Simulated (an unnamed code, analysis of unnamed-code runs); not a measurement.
# KPF6 (R-3):P_i (+1), core-level shifts

Aim: core-level binding energies of the atoms next to P_i in KPF6 (R-3), against far atoms. Model: a cell of 64 host atoms with 1 P put in, relaxed beforehand.

Main program and level: unnamed code; plane-wave PAW DFT, PBEsol; single point of a charged defect supercell with a full core hole on one atom; PAW set soft_1.

**1. Starting point**

The cell holds 65 atoms: 8 K, 9 P and 48 F. Its edges and angles: a = 9.659 Å, b = 9.659 Å, c = 9.659 Å, α = 98.2°, β = 98.2°, γ = 98.2°. It derives from KPF6 (space group R-3). Nearest the centre at fractional (0.067, 0.297, 0.188): P65 at 0.81 Å, F3 at 1.34 Å, F40 at 2.12 Å, F5 at 2.31 Å, K1 at 2.58 Å, F38 at 2.96 Å, P18 at 3.01 Å, F12 at 3.02 Å. The cell carries charge +1.

The cell's shortest repeat is 9.7 Å.

**2. A core hole on one atom**

The cell is charged (+1), so each hole is a run of its own, at one more unit of charge.

The input, core.qp1.P_a/input.yaml:

```yaml
crystal:
  lattice:
    - [7.29980808, 4.21454616, 4.71586217]
    - [-7.29980808, 4.21454616, 4.71586217]
    - [0.0, -8.42909232, 4.71586217]
  atoms:
    - { symbol: K, position: [0.30585809522, 0.20888853204, 0.23926500708] }
    - { symbol: P, position: [0.00647948109, -0.01211482299, -0.02793354822] }
    - { symbol: F, position: [0.07155118433, 0.41982673581, 0.13846101174] }
    - { symbol: F, position: [0.15729120519, 0.11670144103, 0.46735438784] }
    - { symbol: F, position: [0.07868340568, 0.41429031783, 0.41562689278] }
    - { symbol: F, position: [0.35910764869, 0.4020046701, 0.05066269738] }
    - { symbol: F, position: [0.40567585061, 0.01454249564, 0.35874502254] }
    - { symbol: F, position: [0.48194582999, 0.14505457685, 0.07849911948] }
    - { symbol: K, position: [0.26656308171, 0.24064219556, 0.75300821857] }
    - { symbol: P, position: [0.01644690961, 0.01445840523, 0.49013740029] }
    - { symbol: F, position: [0.09421981177, 0.50346860435, 0.65192963296] }
    - { symbol: F, position: [0.13255441138, 0.10300625535, 0.94087544069] }
    - { symbol: F, position: [0.01373942855, 0.36976797131, 0.88868501369] }
    - { symbol: F, position: [0.36167407637, 0.39496761056, 0.56451937042] }
    - { symbol: F, position: [0.40411767285, 0.02684182716, 0.85099185961] }
    - { symbol: F, position: [0.47177803949, 0.12063436325, 0.5936521028] }
    - { symbol: K, position: [0.2554915269, 0.73990285904, 0.26238885943] }
    - { symbol: P, position: [-0.02341056022, 0.4977916928, -0.00519593987] }
    - { symbol: F, position: [0.10099069962, 0.97994914211, 0.12174730085] }
    - { symbol: F, position: [0.11573187544, 0.65425300993, 0.4927794463] }
    - { symbol: F, position: [0.04694884122, 0.88816929535, 0.37399326262] }
    - { symbol: F, position: [0.38239330138, 0.9092745101, 0.03827495142] }
    - { symbol: F, position: [0.38122736662, 0.52278831299, 0.38431476125] }
    - { symbol: F, position: [0.45440345478, 0.63979887464, 0.11348067187] }
    - { symbol: K, position: [0.2683561847, 0.75590494548, 0.75755887477] }
    - { symbol: P, position: [-0.00754270825, 0.53237193172, 0.51595402548] }
    - { symbol: F, position: [0.10968006892, 0.9591742618, 0.6171976573] }
    - { symbol: F, position: [0.12948943973, 0.58713752594, 0.99543576244] }
    - { symbol: F, position: [0.06891724937, 0.85820355952, 0.89298838811] }
    - { symbol: F, position: [0.37821690036, 0.8829179633, 0.53498965632] }
    - { symbol: F, position: [0.38596886612, 0.53927434428, 0.87799223062] }
    - { symbol: F, position: [0.45809638505, 0.63225897048, 0.6171413343] }
    - { symbol: K, position: [0.70041376676, 0.2690500679, 0.26739727814] }
    - { symbol: P, position: [0.51345410487, 0.00108771174, -0.01400970818] }
    - { symbol: F, position: [0.59591250126, 0.47261481299, 0.14624800069] }
    - { symbol: F, position: [0.64149635424, 0.0888197874, 0.45543995304] }
    - { symbol: F, position: [0.5233882145, 0.35468544898, 0.41815912657] }
    - { symbol: F, position: [0.83614960648, 0.3977358682, 0.01314874372] }
    - { symbol: F, position: [0.92207463429, 0.07288203298, 0.36106261766] }
    - { symbol: F, position: [0.93684598654, 0.12161967115, 0.04976915747] }
    - { symbol: K, position: [0.75204070145, 0.23190828697, 0.73505484061] }
    - { symbol: P_a, position: [0.51008244784, -0.01493703577, 0.49596499813] }
    - { symbol: F, position: [0.60029157687, 0.4634754915, 0.64923150245] }
    - { symbol: F, position: [0.64276533403, 0.09438405905, 0.93447914251] }
    - { symbol: F, position: [0.52822072565, 0.37163149766, 0.90997945251] }
    - { symbol: F, position: [0.87748875136, 0.39842315856, 0.52863033163] }
    - { symbol: F, position: [0.90829713095, -7.83859e-05, 0.82536915359] }
    - { symbol: F, position: [0.98400135217, 0.1431899801, 0.60306688546] }
    - { symbol: K, position: [0.74941446703, 0.76867313369, 0.24171448943] }
    - { symbol: P, position: [0.49105523822, 0.50538338281, 0.01117604385] }
    - { symbol: F, position: [0.62129872466, 0.97747846882, 0.12254619841] }
    - { symbol: F, position: [0.61970809679, 0.59170513802, 0.46964941243] }
    - { symbol: F, position: [0.54857025393, 0.85065118486, 0.39636012813] }
    - { symbol: F, position: [0.87817384947, 0.8780934758, 0.00847540802] }
    - { symbol: F, position: [0.89771434532, 0.5494524658, 0.370807588] }
    - { symbol: F, position: [0.95238479899, 0.61653543322, 0.1188311393] }
    - { symbol: K, position: [0.72934314709, 0.74596340801, 0.74882771311] }
    - { symbol: P, position: [0.49001952493, 0.49425737082, 0.51740527112] }
    - { symbol: F, position: [0.61512571236, 0.95490654897, 0.63088529287] }
    - { symbol: F, position: [0.62373342182, 0.60861202211, 0.97324395753] }
    - { symbol: F, position: [0.54279705373, 0.85795591019, 0.89330518378] }
    - { symbol: F, position: [0.87441206574, 0.913894451, 0.51025009977] }
    - { symbol: F, position: [0.89822103559, 0.56337671645, 0.87111418804] }
    - { symbol: F, position: [0.92240677584, 0.64303012048, 0.60932537513] }
    - { symbol: P, position: [0.01216335421, 0.28023250289, 0.24286222213] }
total_charge: 2
basis:
  ecutwfc: 420
  xc_grid: 2
hamiltonian:
  xc: pbesol
  pseudopotentials:
    kind: paw
    core_hole: { P_a: "2p" }
    paw: { folder: soft_1 }
    xc_functional: pbe
kpoints:
  mp_grid: { grid: [1, 1, 1] }
magnetization:
  spin_polarized: true
  initial_magnetization: 0
  spin_locking: { lock_magnetization: hard }
scf:
  occupations: { method: fermi_dirac, width: 0.01 }
  max_iter: 80
output: {}
```

On the command line:

```console
$ dft run input.yaml --threads 4 --pin off --max-ram 11304MiB --backend cpu --events-out ev --progress --plain --runs-dir out
```

Numbers of over 12 decimals in the logs are rounded to 6 here.

The log of the run:

```text
[... repeated set-up lines and file paths are left out, and long positions are rounded to six places ...]
Engine: dft, aarch64-unknown-linux-gnu
Pseudopotentials: kind: paw
Pseudopotential: K, paw, valence charge 9, recommended cutoff 420 eV (normal), soft_1/K.paw
Pseudopotential: P, paw, valence charge 5, recommended cutoff 420 eV (normal), soft_1/P.paw
Pseudopotential: F, paw, valence charge 7, recommended cutoff 420 eV (normal), soft_1/F.paw
Pseudopotential: P_a, paw, valence charge 6, recommended cutoff 420 eV (normal), soft_1/P.paw, 2p core hole on 1 atom (core spin parallel to the valence's): core energy change +180.774853 eV an atom, in the total energy; [...]
Several datasets of one element share the cell: P, P_a
Functional definition: PBEsol
  exchange = pbesol_x
  correlation = pbesol_c
Crystal: 65 atoms, lattice volume = 870.512 Å³
Basis set: ecut = 420 eV, 16965 PW (Γ), exchange–correlation on 144×144×144 points (8 copies of the dense FFT grid, shifted against one another)
Bands: 291, of which v1, the nominal top of the filled ones, is band 226 counted from 1 (225 counted from 0)
Symmetry: 1 space group operations
Space group: P1 (ITA 1), of the structure as read, at distance tolerance 9.5e-5 Å
k-points: 1
Non-local potential: K, projectors of the file, l = 0: 3, l = 1: 2, l = 2: 2
Non-local potential: P, projectors of the file, l = 0: 2, l = 1: 2, l = 2: 1
Non-local potential: F, projectors of the file, l = 0: 2, l = 1: 2, l = 2: 1
Non-local potential: P_a, projectors of the file, l = 0: 2, l = 1: 2, l = 2: 1
PAW form: soft (Blöchl's): semilocal exchange-correlation on the pseudo side does not see the compensation charge
PAW frozen core: K, regenerated for the run's functional, and the local potential with it (the file was generated under x = pbe(κ = 0.804, μ = 0.219515), c = pbe(β = 0.066725))
PAW frozen core: P, regenerated for the run's functional, and the local potential with it (the file was generated under x = pbe(κ = 0.804, μ = 0.219515), c = pbe(β = 0.066725))
PAW frozen core: F, regenerated for the run's functional, and the local potential with it (the file was generated under x = pbe(κ = 0.804, μ = 0.219515), c = pbe(β = 0.066725))
PAW frozen core: P_a, regenerated for the run's functional, and the local potential with it (the file was generated under x = pbe(κ = 0.804, μ = 0.219515), c = pbe(β = 0.066725))
PAW one-centre angular grid: K, 110 points (default); XC on 64 Gauss nodes
PAW one-centre angular grid: P, 110 points (default); XC on 64 Gauss nodes
PAW one-centre angular grid: F, 110 points (default); XC on 64 Gauss nodes
PAW one-centre angular grid: P_a, 110 points (default); XC on its mesh's 2519 points in the sphere
Initial density: superposition of atomic densities (chi_scale 0.1, normalization cell, long waves kept (reshape's long-wave potential 0.34 eV rms))
Initial wavefunctions: pseudopotential atomic-orbital guess
Functional: x = pbesol(κ = 0.804, μ = 0.123457), c = pbesol(β = 0.046)
SCF iter   1: F=—  HF=-57162.442191 eV  |F-HF|=—  |Δ(HF+E_count)|=         —  Δρ=3.86e-2 (↑3.86e-2 ↓3.86e-2)  dr2=7.73e1  dr2_m=9.25e-10  M=0.000 μB ∫|m|=0.000 μB  β_m=0.30  ethr=3.10e-3  ⟨swp⟩=10.0  Hψ=3354  notcnv=0  defer=40
preconditioner: auto → Resta (q_TF=auto, 2.446 Å⁻¹)  ε∞=3.5  [insulator: Δε(μ)=3.766 eV  Ē_g=16.512 eV  σ=0.010 eV  W_gap=1.00  n_scr=212 (ndim 8)  ℏωp=26.3 eV  f_vac=0.074  D(μ)=0.00/eV (n_scr^D=0)  ε∞_Penn≈3.5]
spin=Collinear: Resta preconditioning applied to the charge; magnetization (m = ρ↑ − ρ↓) channel mixes plain (no charge-response kernel on spin).
SCF iter   2: F=—  HF=-57145.231842 eV  |F-HF|=—  |Δ(HF+E_count)|=    1.72e1  Δρ=2.64e-2 (↑2.64e-2 ↓2.64e-2)  dr2=3.80e1  dr2_m=1.05e-3  M=0.000 μB ∫|m|=0.062 μB  β_m=0.62  ethr=3.10e-3  ⟨swp⟩=3.0  Hψ=1142  notcnv=0  defer=120
SCF iter   3: F=—  HF=-57127.900138 eV  |F-HF|=—  |Δ(HF+E_count)|=    1.73e1  Δρ=8.61e-3 (↑8.58e-3 ↓8.61e-3)  dr2=2.88e0  dr2_m=1.01e-4  M=0.000 μB ∫|m|=0.102 μB  β_m=0.67  ethr=3.10e-3  ⟨swp⟩=4.0  Hψ=1144  notcnv=0  defer=122
SCF iter   4: F=—  HF=-57127.133462 eV  |F-HF|=—  |Δ(HF+E_count)|=   7.67e-1  Δρ=1.62e-2 (↑1.62e-2 ↓4.72e-3)  dr2=6.89e0  dr2_m=4.56e-1  M=-0.000 μB ∫|m|=1.900 μB  β_m=0.69  ethr=6.37e-4  ⟨swp⟩=4.5  Hψ=1127  notcnv=0  defer=119  recentre
SCF iter   5: F=—  HF=-57127.344761 eV  |F-HF|=—  |Δ(HF+E_count)|=   2.11e-1  Δρ=6.19e-3 (↑6.19e-3 ↓3.22e-3)  dr2=1.30e0  dr2_m=3.96e-2  M=0.000 μB ∫|m|=0.146 μB  β_m=0.64  ethr=6.37e-4  ⟨swp⟩=6.0  Hψ=952  notcnv=0  defer=120
SCF iter   6: F=—  HF=-57127.051366 eV  |F-HF|=—  |Δ(HF+E_count)|=   2.93e-1  Δρ=4.77e-3 (↑4.77e-3 ↓9.65e-4)  dr2=6.14e-1  dr2_m=4.28e-2  M=0.000 μB ∫|m|=0.153 μB  β_m=0.82  ethr=2.87e-4  ⟨swp⟩=3.0  Hψ=686  notcnv=0  defer=122
SCF iter   7: F=—  HF=-57126.965872 eV  |F-HF|=—  |Δ(HF+E_count)|=   8.55e-2  Δρ=3.67e-3 (↑3.67e-3 ↓6.20e-4)  dr2=3.34e-1  dr2_m=2.29e-2  M=0.000 μB ∫|m|=0.142 μB  β_m=0.76  ethr=1.36e-4  ⟨swp⟩=3.0  Hψ=774  notcnv=0  defer=122
SCF iter   8: F=—  HF=-57126.922337 eV  |F-HF|=—  |Δ(HF+E_count)|=   4.35e-2  Δρ=2.75e-3 (↑2.75e-3 ↓1.98e-4)  dr2=2.23e-1  dr2_m=1.42e-2  M=0.000 μB ∫|m|=0.129 μB  β_m=0.85  ethr=7.39e-5  ⟨swp⟩=2.0  Hψ=679  notcnv=0  defer=122
SCF iter   9: F=—  HF=-57126.882941 eV  |F-HF|=—  |Δ(HF+E_count)|=   3.94e-2  Δρ=1.98e-3 (↑1.98e-3 ↓1.38e-4)  dr2=1.19e-1  dr2_m=7.87e-3  M=0.000 μB ∫|m|=0.121 μB  β_m=0.73  ethr=4.93e-5  ⟨swp⟩=3.0  Hψ=618  notcnv=0  defer=122
SCF iter  10: F=—  HF=-57126.938299 eV  |F-HF|=—  |Δ(HF+E_count)|=   5.54e-2  Δρ=1.47e-2 (↑1.47e-2 ↓2.26e-4)  dr2=5.76e0  dr2_m=4.29e-1  M=0.000 μB ∫|m|=1.917 μB  β_m=0.87  ethr=2.62e-5  ⟨swp⟩=4.5  Hψ=1005  notcnv=0  defer=119  recentre
[...]
SCF iter  21: F=—  HF=-57126.856515 eV  |F-HF|=—  |Δ(HF+E_count)|=   1.23e-3  Δρ=3.07e-4 (↑3.07e-4 ↓1.63e-5)  dr2=2.44e-3  dr2_m=1.82e-4  M=0.000 μB ∫|m|=0.223 μB  β_m=0.05  ethr=2.84e-6  ⟨swp⟩=2.5  Hψ=586  notcnv=0  defer=114
SCF iter  22: F=—  HF=-57126.856512 eV  |F-HF|=—  |Δ(HF+E_count)|=   3.18e-6  Δρ=3.45e-4 (↑3.45e-4 ↓1.74e-5)  dr2=3.07e-3  dr2_m=2.31e-4  M=0.000 μB ∫|m|=0.227 μB  β_m=0.05  ethr=5.39e-7  ⟨swp⟩=2.0  Hψ=664  notcnv=0  defer=114
SCF iter  23: F=—  HF=-57126.856453 eV  |F-HF|=—  |Δ(HF+E_count)|=   5.96e-5  Δρ=1.15e-4 (↑1.15e-4 ↓1.83e-5)  dr2=3.23e-4  dr2_m=2.41e-5  M=0.000 μB ∫|m|=0.204 μB  β_m=0.10  ethr=5.39e-7  ⟨swp⟩=1.0  Hψ=468  notcnv=0  defer=114
SCF iter  24: F=—  HF=-57126.856439 eV  |F-HF|=—  |Δ(HF+E_count)|=   1.32e-5  Δρ=3.73e-5 (↑3.73e-5 ↓1.64e-5)  dr2=2.80e-5  dr2_m=2.24e-6  M=0.000 μB ∫|m|=0.196 μB  β_m=0.55  ethr=7.14e-8  ⟨swp⟩=2.0  Hψ=604  notcnv=0  defer=114
SCF iter  25: F=—  HF=-57126.858336 eV  |F-HF|=—  |Δ(HF+E_count)|=   1.90e-3  Δρ=8.68e-5 (↑8.68e-5 ↓5.05e-6)  dr2=2.11e-4  dr2_m=1.49e-5  M=-0.000 μB ∫|m|=0.186 μB  β_m=0.55  ethr=6.20e-9  ⟨swp⟩=2.0  Hψ=977  notcnv=0  defer=114
SCF iter  26: F=—  HF=-57126.858330 eV  |F-HF|=—  |Δ(HF+E_count)|=   5.60e-6  Δρ=2.82e-6 (↑2.82e-6 ↓2.32e-6)  dr2=2.02e-7  dr2_m=1.32e-8  M=0.000 μB ∫|m|=0.194 μB  β_m=0.62  ethr=6.20e-9  ⟨swp⟩=1.5  Hψ=469  notcnv=0  defer=114
SCF iter  27: F=—  HF=-57126.858330 eV  |F-HF|=—  |Δ(HF+E_count)|=   1.87e-8  Δρ=1.34e-6 (↑1.34e-6 ↓1.22e-6)  dr2=4.90e-8  dr2_m=3.17e-9  M=-0.000 μB ∫|m|=0.194 μB  β_m=0.62  ethr=2.21e-11  ⟨swp⟩=4.0  Hψ=1515  notcnv=0
SCF iter  28: F=—  HF=-57126.858330 eV  |F-HF|=—  |Δ(HF+E_count)|=   6.47e-8  Δρ=9.62e-6 (↑9.62e-6 ↓3.95e-7)  dr2=2.48e-6  dr2_m=1.83e-7  M=0.000 μB ∫|m|=0.193 μB  β_m=0.63  ethr=1.08e-11  ⟨swp⟩=4.0  Hψ=1182  notcnv=0  recentre
SCF iter  29: F=—  HF=-57126.858330 eV  |F-HF|=—  |Δ(HF+E_count)|=   6.20e-8  Δρ=9.21e-7 (↑9.21e-7 ↓1.92e-7)  dr2=2.21e-8  dr2_m=1.76e-9  M=0.000 μB ∫|m|=0.194 μB  β_m=0.81  ethr=1.08e-11  ⟨swp⟩=1.0  Hψ=1348  notcnv=0
SCF iter  30: F=-57126.858330 eV  HF=-57126.858330 eV  |F-HF|=1.02e-10  |Δ(HF+E_count)|=  2.84e-10  Δρ=8.96e-8 (↑8.96e-8 ↓7.90e-8)  dr2=2.41e-10  dr2_m=1.04e-11  M=0.000 μB ∫|m|=0.194 μB  ethr=4.90e-12  ⟨swp⟩=2.5  Hψ=1001  notcnv=0
SCF 1 converged in 30 iterations: F = -57126.858330 eV  dr2 = 2.41e-10
  greatest PAW one-centre occupation: 0.987 electrons in one spin orbital (limit 2), on the K atom at site 0 (counted from 0), in its partial waves of l = 0
SCF converged after 30 iterations
Stability checked in part: among states of this total moment the steps that led to this state did not find it unstable. No probe was made; neither looks for a lower state of another moment (fixed_total_moment; see scf.lower_state_search)
Magnetization: 0.0000 μB (226.0000 up, 226.0000 down)
Absolute magnetization: 0.1952 μB (∫|ρ↑−ρ↓|, with the PAW one-centre terms)
Spin contamination: 0.0401 ħ² per cell (⟨S²⟩ above its minimum at these occupations)
Per-site moments (μB) at R_I (Å): [(-0.00137068, 1.048596), (-7.710393815606638e-5, 0.663827), (-0.00157471, 0.767892), [... 62 left out ...]
Free energy (F): -57126.858330 eV
Harris-Foulkes:  -57126.858330 eV  (|F-HF|=1.02e-10)
Internal energy: -57126.855529 eV  (E = F + TS)
E sigma→0 (E₀):  -57126.856929 eV
Entropy (-TS):   -0.002801 eV (-0.043 meV/atom)
Fermi energy:    4.897166 (↑ 4.897166, ↓ 4.977071) eV
--- Per-component energies (eV) ---
  E_band       = -3440.085762
  E_kinetic    = 12259.303591
  E_local      = -38337.377045  (includes V_loc(G=0)·N_el)
  E_nonlocal   = 4560.902912
  E_hartree    = 14227.797774
  E_xc         = -5375.860340
  E_vxc        = -6589.132351  (∫ρ·V_xc dr)
  E_paw        = -20452.436063  (= ΣΔE_a)
  E_vpaw       = -3789.412393  (= ΣTr[D̂ρ^β])
  E_aug_tail   = 0.033906  (compensation charges beyond the density's cutoff)
  E_ewald      = -24193.264217
  E_core_change = 184.043952  (= ΣΔE_core)
  E_smearing   = -0.002801  (= −TS)
  E_closure    = -0.000000  (closes the sum)
  E_deformation_potential = 22.287370  (in the stress; not in F)
  Σ components = -57126.858330   (vs F -57126.858330, Δ=0.00e0)
```

It took 34 s on 4 threads of Arm Neoverse V1, shared host; peak memory 1.6 GiB; 2.2 min of CPU time.

**3. The other atoms**

The same input with the label on another atom. Differences of total energies between atoms of one element are shifts of the binding energy; the hole's own image term cancels, but its interaction with the images of the charged defect depends on where it sits, and is left in.

| atom | shell | distance (Å) | shift from the farthest atom (eV) | time |
| --- | --- | --- | --- | --- |
| F3 | 1s | 1.34 | +0.26 | 30 s |
| F40 | 1s | 2.12 | -0.24 | 18 s |
| F5 | 1s | 2.31 | +0.23 | 18 s |
| F59 | 1s | 6.56 | +0.00 | 19 s |
| K1 | 2p | 2.58 | -0.56 | 22 s |
| K57 | 2p | 6.45 | +0.00 | 22 s |
| P65 | 2p | 0.81 | -3.90 | 19 s |
| P42 | 2p | 6.23 | +0.00 | 34 s |

**4. Results**

| Quantity | Value |
| --- | --- |
| shift of P 2p on P65, 0.8 Å from the centre | -3.90 eV |
| shift of K 2p on K1, 2.6 Å from the centre | -0.56 eV |
| shift of F 1s on F3, 1.3 Å from the centre | +0.26 eV |
| shift of F 1s on F40, 2.1 Å from the centre | -0.24 eV |

What this shows: The largest shift is -3.90 eV, on P65: a lower binding energy, as for an atom that has gained charge or whose hole is screened by the defect's electrons. Total-energy differences hold the final-state screening. The far atom is only some ångströms off, so it stands for the bulk roughly; holes see their images. What this leaves open: sampling at the zone centre alone can move energies of charged and open-shell states by tenths of an eV or more in cells of this size; PBEsol makes the gap too small and tends to spread out bound carriers.

[Logs are printed without paths, hosts, clocks, repeated set-up lines and the standing remarks that a program may print on its own settings, such as how far it seeks lower states.]

[Hosts, paths, dates, database ids (printed as entryN), source tags and the programs' standing remarks are cut or masked in the printed files.]

[For some hosts the program warned that the k-mesh of the response run may be too coarse for force constants and the static dielectric constant; such warnings are not shown here.]
